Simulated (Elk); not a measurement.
## Collinear magnetic orders of NiI2 with Elk

Does NiI2 prefer parallel or opposed moments, or none?

Calculated with Elk 11.2.3 (patched build); PBE with U = 6.00 eV on Ni d; all-electron APW+lo, Dirac cores, scalar-relativistic bands.

The database entry behind the starting cell differs from later determinations by our own check (an axis about 0.9 % short against later determinations), so it need not match the best structure at ambient conditions.

### Step 1. The structure

The structure is trigonal, space group R-3m (No. 166). Conventional cell: a = 3.892 Å, b = 3.892 Å, c = 19.634 Å, α = 90.00°, β = 90.00°, γ = 120.00°. Ni has 6 I at 2.78 Å nearest. I has 3 Ni at 2.78 Å nearest. Farther neighbours and most contacts between anions are not listed.

### Step 2. Start 1: ferro +

The parallel start comes first: it fits the smallest cell, keeps the most symmetry and shows whether parallel moments form. A Hubbard term is added for the open shell, at a value in common use.

The last three numbers of an atom's line are a seed field in its sphere. It points against the wanted moment and shrinks by the factor reducebf each loop.

elk.in

```
tasks
  0

xctype
  20

rgkmax
  7.0

nempty
  8

swidth
  0.001837

reducebf
  0.6

epsengy
  1e-05

maxscl
  100

lmaxi
  3

lmaxo
  10

lmaxapw
  10

spinpol
  .true.

sppath
  './'

avec
  3.67740703852 2.12315194353 12.36762757703
  -3.67740703852 2.12315194353 12.36762757703
  0.00000000000 -4.24630388725 12.36762757703

atoms
  2
  'Ni.in'
  1
  0.0000000000 0.0000000000 0.0000000000   0.000000 0.000000 -0.200000
  'I.in'
  2
  0.2500000000 0.2500000000 0.2500000000   0.000000 0.000000 0.000000
  0.7500000000 0.7500000000 0.7500000000   0.000000 0.000000 0.000000

ngridk
  8 8 8

dft+u
  1 1
  1 2 0.220496 0.000000
```

Started as:

```bash
OMP_NUM_THREADS=16 elk
```

Numbers of over 12 decimals in the logs are rounded to 6 here.

The program printed:

```text
Warning(init1): few empty states an atom for a second variation :    8.000000000
 they are its basis, with spin, DFT+U, afieldc (12 by default), in Hartree-Fock and RDMFT; 30 and more for pressures
Warning(gndstate): core states of species 1 leak from the muffin-tin :   0.2662461697E-03
Warning(gndstate): core states of species 2 leak from the muffin-tin :   0.2004457445E-03

--- INFO.OUT ---
┌─────────────────────────┐
│ Elk code version 11.2.3 │
└─────────────────────────┘

All units are atomic (Hartree, Bohr, etc.)

┌─────────────────────────────────────────────────┐
│ Ground-state run starting from atomic densities │
└─────────────────────────────────────────────────┘

Lattice vectors :
   3.677407039       2.123151944       12.36762758
  -3.677407039       2.123151944       12.36762758
   0.000000000      -4.246303887       12.36762758

Reciprocal lattice vectors :
  0.8542956003      0.4932277948      0.1693449362
 -0.8542956003      0.4932277948      0.1693449362
 -0.8876641796E-18 -0.9864555896      0.1693449361

Unit cell volume      :    579.3759024
Brillouin zone volume :   0.4281334664

Muffin-tin inner radius fraction :   0.1000000000E-01

Nuclei treated as point charges

Species : 1 (Ni)
 parameters loaded from : Ni.in
 name : nickel
 nuclear charge    :   -28.00000000
 electronic charge :    28.00000000
 atomic mass :    106991.5231
 muffin-tin radius :    2.400000000
 number of radial points in muffin-tin :    993
 inner part over the whole radius :   0.9944305101E-02
 number on inner part of muffin-tin    :    701
 approximate nuclear radius :   0.7325707712E-04
 number of mesh points to nuclear radius :    335
 atomic positions (lattice), magnetic fields (Cartesian) :
  1 :   0.00000000  0.00000000  0.00000000    0.00000000  0.00000000 -0.20000000

Species : 2 (I)
 parameters loaded from : I.in
 name : iodine
 nuclear charge    :   -53.00000000
 electronic charge :    53.00000000
 atomic mass :    231332.6972
 muffin-tin radius :    2.600000000
 number of radial points in muffin-tin :   1193
 inner part over the whole radius :   0.9964907323E-02
 number on inner part of muffin-tin    :    851
 approximate nuclear radius :   0.9002358621E-04
 number of mesh points to nuclear radius :    431
 atomic positions (lattice), magnetic fields (Cartesian) :
  1 :   0.25000000  0.25000000  0.25000000    0.00000000  0.00000000  0.00000000
  2 :  -0.25000000 -0.25000000 -0.25000000    0.00000000  0.00000000  0.00000000

Total number of atoms per unit cell :    3
Total muffin-tin volume :    205.1501891
 ratio of muffin-tin to unit cell volume :   0.3540882322

Spin treatment :
 spin-polarised
 global magnetic field (Cartesian) :    0.000000000       0.000000000       0.000000000
 collinear magnetisation in z-direction

Number of Bravais lattice symmetries :   12
Number of crystal symmetries         :   12
Crystal has inversion symmetry
Real symmetric eigensolver will be used

k-point grid :      8     8     8
k-point offset :    0.000000000       0.000000000       0.000000000
k-point set is reduced with full crystal symmetry group
Total number of k-points :       65

Muffin-tin radius times maximum |G+k| :    7.000000000
 using average radius
Maximum |G+k| for APW functions       :    2.763157895
Maximum (1/2)|G+k|²                   :    3.817520776
Maximum |G| for potential and density :    12.00000000
Constant for pseudocharge density :    8
 order of it for each species :   15  15
 order of it for pair densities of each species (exact exchange by exxq0 0: 19) :    8  10
Radial integration step length :    1

G-vector grid sizes :     50    50    50
Number of G-vectors :    16775

Maximum angular momentum used for
 APW functions            :   10
 outer part of muffin-tin :   10
 inner part of muffin-tin :    3

Total nuclear charge    :   -134.0000000
Total core charge       :    84.00000000
Total valence charge    :    50.00000000
Total excess charge     :    0.000000000
Total electronic charge :    134.0000000

Effective Wigner radius, rₛ :    1.010622602

Number of empty states         :     24
Total number of valence states :    100
Total number of core states    :     84

Third-order local-orbitals added for an l without core states : T
Total number of local-orbitals :     52

Exchange-correlation functional :     20     0     0
 Perdew-Burke-Ernzerhof, Phys. Rev. Lett. 77, 3865 (1996)
 gradient requirement :    1
 generalised gradient approximation (GGA)

DFT+U calculation
 fully localised limit (FLL)
 see Phys. Rev. B 52, R5467 (1995)
 species : 1 (Ni), l = 2, U =   0.22049600, J =   0.00000000

Smearing type :    3
 Fermi-Dirac
Smearing width :   0.1837000000E-02
Effective electronic temperature (K) :    580.0787206

Mixing type :    3
 Broyden mixing, J. Phys. A: Math. Gen. 17, L317 (1984)

Kohn-Sham potential initialised from atomic data

┌──────────────────────────────┐
│ Self-consistent loop started │
└──────────────────────────────┘

┌─────────────────┐
│ Loop number : 1 │
└─────────────────┘

Energies :
 Fermi                       :     0.19602112730799E-01
 sum of occupied eigenvalues :     -9569.4608928094
 electron kinetic            :      16641.280563909
 core electron kinetic       :      16098.598872083
 Coulomb                     :     -31973.237256166
 Coulomb potential           :     -25625.311213429
 nuclear-nuclear             :     -1496.3058210878
 electron-nuclear            :     -35356.133259727
 Hartree                     :      4879.2018246482
 Madelung                    :     -19160.581649452
 xc potential                :     -585.38971561346
 xc effective B-field        :    -0.12977586531139E-01
 external B-field            :      0.000000
 exchange                    :     -420.53199003762
 correlation                 :     -7.082057
 DFT+U                       :     0.911270
 electron entropic           :    -0.94317006885689E-03
 total energy                :     -15758.660411674
 (external B-field energy excluded from total)

Density of states at Fermi energy :    85.00360347
 (states/Hartree/unit cell)

Estimated indirect band gap :   0.2543743477E-03
 from k-point 47 to k-point 57
Estimated direct band gap   :   0.1369008953E-02
 at k-point 46

Charges :
 core                        :    84.00000000
 valence                     :    50.00000000
 interstitial                :    5.154163235
 muffin-tins (core leakage)
  species : 1 (Ni)
   atom 1                    :    27.81439687     (  0.2569412078E-03)
  species : 2 (I)
   atom 1                    :    50.51571995     (  0.2023069916E-03)
   atom 2                    :    50.51571995     (  0.2023069916E-03)
 total in muffin-tins        :    128.8458368
 total calculated charge     :    133.9993357
 total charge                :    134.0000000
 error                       :   0.6642761854E-03

Moments :
 interstitial                :   0.1191419256
 muffin-tins
  species : 1 (Ni)
   atom 1                    :   0.6310889266
  species : 2 (I)
   atom 1                    :   0.1727190804
   atom 2                    :   0.1727190804
 total in muffin-tins        :   0.9765270874
 total moment                :    1.095669013

┌─────────────────┐
│ Loop number : 2 │
└─────────────────┘

Energies :
 Fermi                       :     0.11607944764764E-01
 sum of occupied eigenvalues :     -9570.0458720309
 electron kinetic            :      16643.168542404
 core electron kinetic       :      16098.529536572
 Coulomb                     :     -31975.441814912
 Coulomb potential           :     -25621.635006052
 nuclear-nuclear             :     -1496.3058210878
 electron-nuclear            :     -35364.269251943
 Hartree                     :      4885.1332581195
 Madelung                    :     -19164.624311886
 xc potential                :     -591.55502024571
 xc effective B-field        :    -0.55538074861186E-02
 external B-field            :      0.000000
 exchange                    :     -420.87199009068
 correlation                 :     -7.086303
 DFT+U                       :     0.975083
 electron entropic           :    -0.94282934196792E-03
 total energy                :     -15759.257425255
 (external B-field energy excluded from total)

Density of states at Fermi energy :    83.26908352
 (states/Hartree/unit cell)

Estimated indirect band gap :   0.1704464519E-03
 from k-point 50 to k-point 53
Estimated direct band gap   :   0.4272276509E-02
 at k-point 23

Charges :
 core                        :    84.00000000
 valence                     :    50.00000000
 interstitial                :    5.025832739
 muffin-tins (core leakage)
  species : 1 (Ni)
   atom 1                    :    28.14268062     (  0.2585898350E-03)
  species : 2 (I)
   atom 1                    :    50.41574332     (  0.2021394313E-03)
   atom 2                    :    50.41574332     (  0.2021394313E-03)
 total in muffin-tins        :    128.9741673
 total calculated charge     :    133.9993345
 total charge                :    134.0000000
 error                       :   0.6655472709E-03

Moments :
 interstitial                :   0.1243284823
 muffin-tins
  species : 1 (Ni)
   atom 1                    :   0.3660671543
  species : 2 (I)
   atom 1                    :   0.1713861775
   atom 2                    :   0.1713861775
 total in muffin-tins        :   0.7088395092
 total moment                :   0.8331679915

RMS change in Kohn-Sham potential (target) :    2.486747472     (  0.1000000000E-05)
Absolute change in total energy (target)   :   0.5970135810     (  0.1000000000E-04)

[... loops 3 to 36 left out ...]

┌──────────────────┐
│ Loop number : 37 │
└──────────────────┘

Energies :
 Fermi                       :     0.178482
 sum of occupied eigenvalues :     -9551.9954343392
 electron kinetic            :      16635.452289734
 core electron kinetic       :      16097.848039782
 Coulomb                     :     -31968.202360823
 Coulomb potential           :     -25630.473504979
 nuclear-nuclear             :     -1496.3058210878
 electron-nuclear            :     -35340.520062130
 Hartree                     :      4868.6235223943
 Madelung                    :     -19152.965608334
 xc potential                :     -556.88482531633
 xc effective B-field        :    -0.89393502349726E-01
 external B-field            :      0.000000
 exchange                    :     -419.89320776377
 correlation                 :     -7.064860
 DFT+U                       :     0.830013
 electron entropic           :    -0.32737247911353E-08
 total energy                :     -15758.878126204
 (external B-field energy excluded from total)

Density of states at Fermi energy :   0.6198861716E-04
 (states/Hartree/unit cell)

Estimated indirect band gap :   0.4955704476E-01
 from k-point 52 to k-point 17
Estimated direct band gap   :   0.6227934706E-01
 at k-point 34

Charges :
 core                        :    84.00000000
 valence                     :    50.00000000
 interstitial                :    5.243575201
 muffin-tins (core leakage)
  species : 1 (Ni)
   atom 1                    :    26.82931657     (  0.2662461469E-03)
  species : 2 (I)
   atom 1                    :    50.96355412     (  0.2004457450E-03)
   atom 2                    :    50.96355412     (  0.2004457450E-03)
 total in muffin-tins        :    128.7564248
 total calculated charge     :    133.9993296
 total charge                :    134.0000000
 error                       :   0.6703801551E-03

Moments :
 interstitial                :  -0.1208903296
 muffin-tins
  species : 1 (Ni)
   atom 1                    :   -1.588088251
  species : 2 (I)
   atom 1                    :  -0.1455110657
   atom 2                    :  -0.1455110657
 total in muffin-tins        :   -1.879110382
 total moment                :   -2.000000712

RMS change in Kohn-Sham potential (target) :   0.6179841288E-06 (  0.1000000000E-05)
Absolute change in total energy (target)   :   0.5205693014E-06 (  0.1000000000E-04)

Convergence targets achieved

┌──────────────────┐
│ Loop number : 38 │
└──────────────────┘

Energies :
 Fermi                       :     0.178482
 sum of occupied eigenvalues :     -9551.9954329071
 electron kinetic            :      16635.452284500
 core electron kinetic       :      16097.848040011
 Coulomb                     :     -31968.202357386
 Coulomb potential           :     -25630.473509634
 nuclear-nuclear             :     -1496.3058210878
 electron-nuclear            :     -35340.520050595
 Hartree                     :      4868.6235142972
 Madelung                    :     -19152.965602569
 xc potential                :     -556.88481408048
 xc effective B-field        :    -0.89393528140017E-01
 external B-field            :      0.000000
 exchange                    :     -419.89320730143
 correlation                 :     -7.064860
 DFT+U                       :     0.830013
 electron entropic           :    -0.32736739211707E-08
 total energy                :     -15758.878127572
 (external B-field energy excluded from total)

Density of states at Fermi energy :   0.6198758276E-04
 (states/Hartree/unit cell)

Estimated indirect band gap :   0.4955710826E-01
 from k-point 52 to k-point 17
Estimated direct band gap   :   0.6227941113E-01
 at k-point 34

Charges :
 core                        :    84.00000000
 valence                     :    50.00000000
 interstitial                :    5.243575332
 muffin-tins (core leakage)
  species : 1 (Ni)
   atom 1                    :    26.82931599     (  0.2662461697E-03)
  species : 2 (I)
   atom 1                    :    50.96355434     (  0.2004457445E-03)
   atom 2                    :    50.96355434     (  0.2004457445E-03)
 total in muffin-tins        :    128.7564247
 total calculated charge     :    133.9993296
 total charge                :    134.0000000
 error                       :   0.6703802819E-03

Moments :
 interstitial                :  -0.1208902959
 muffin-tins
  species : 1 (Ni)
   atom 1                    :   -1.588088515
  species : 2 (I)
   atom 1                    :  -0.1455109502
   atom 2                    :  -0.1455109502
 total in muffin-tins        :   -1.879110416
 total moment                :   -2.000000712

┌──────────────────────────────┐
│ Self-consistent loop stopped │
└──────────────────────────────┘

Warning : core states of species 1 leak from the muffin-tin :   0.2662461697E-03

Warning : core states of species 2 leak from the muffin-tin :   0.2004457445E-03

Wrote STATE.OUT
```

Elapsed: 6.8 min, on 16 threads of Arm Neoverse V2, shared host; peak memory 2.1 GiB; 69 min of CPU time.

Spin moment in the muffin-tin sphere by atom:

| atom | spin moment in the muffin-tin sphere (μB) |
| --- | --- |
| Ni1 | -1.59 |
| I2 | -0.15 |
| I3 | -0.15 |

Numbers from this step:

```
density of states at the Fermi level : 2.28e-6 states/eV/cell
moment between the spheres           : -0.1209 μB
magnetization                        : -2.000 μB
final state                          : ferromagnetic
```

The seeded moments ended reversed as a whole, which leaves the pattern as it was.

After 38 cycles the largest moment stands at 1.59 μB.

(Continued in part 2 of 2.)

[Logs and program files are shortened in this print: banners, set-up blocks, solver, clock and traceback lines can be left out without a mark of their own.]

[Logs are printed without paths, hosts, clocks, repeated set-up lines and the standing remarks that a program may print on its own settings, such as how far it seeks lower states.]

[Hosts, paths, dates, database ids (printed as entryN), source tags and the programs' standing remarks are cut or masked in the printed files.]

[Where a cell is said to come from a database of computed structures, the database is the Materials Project.]
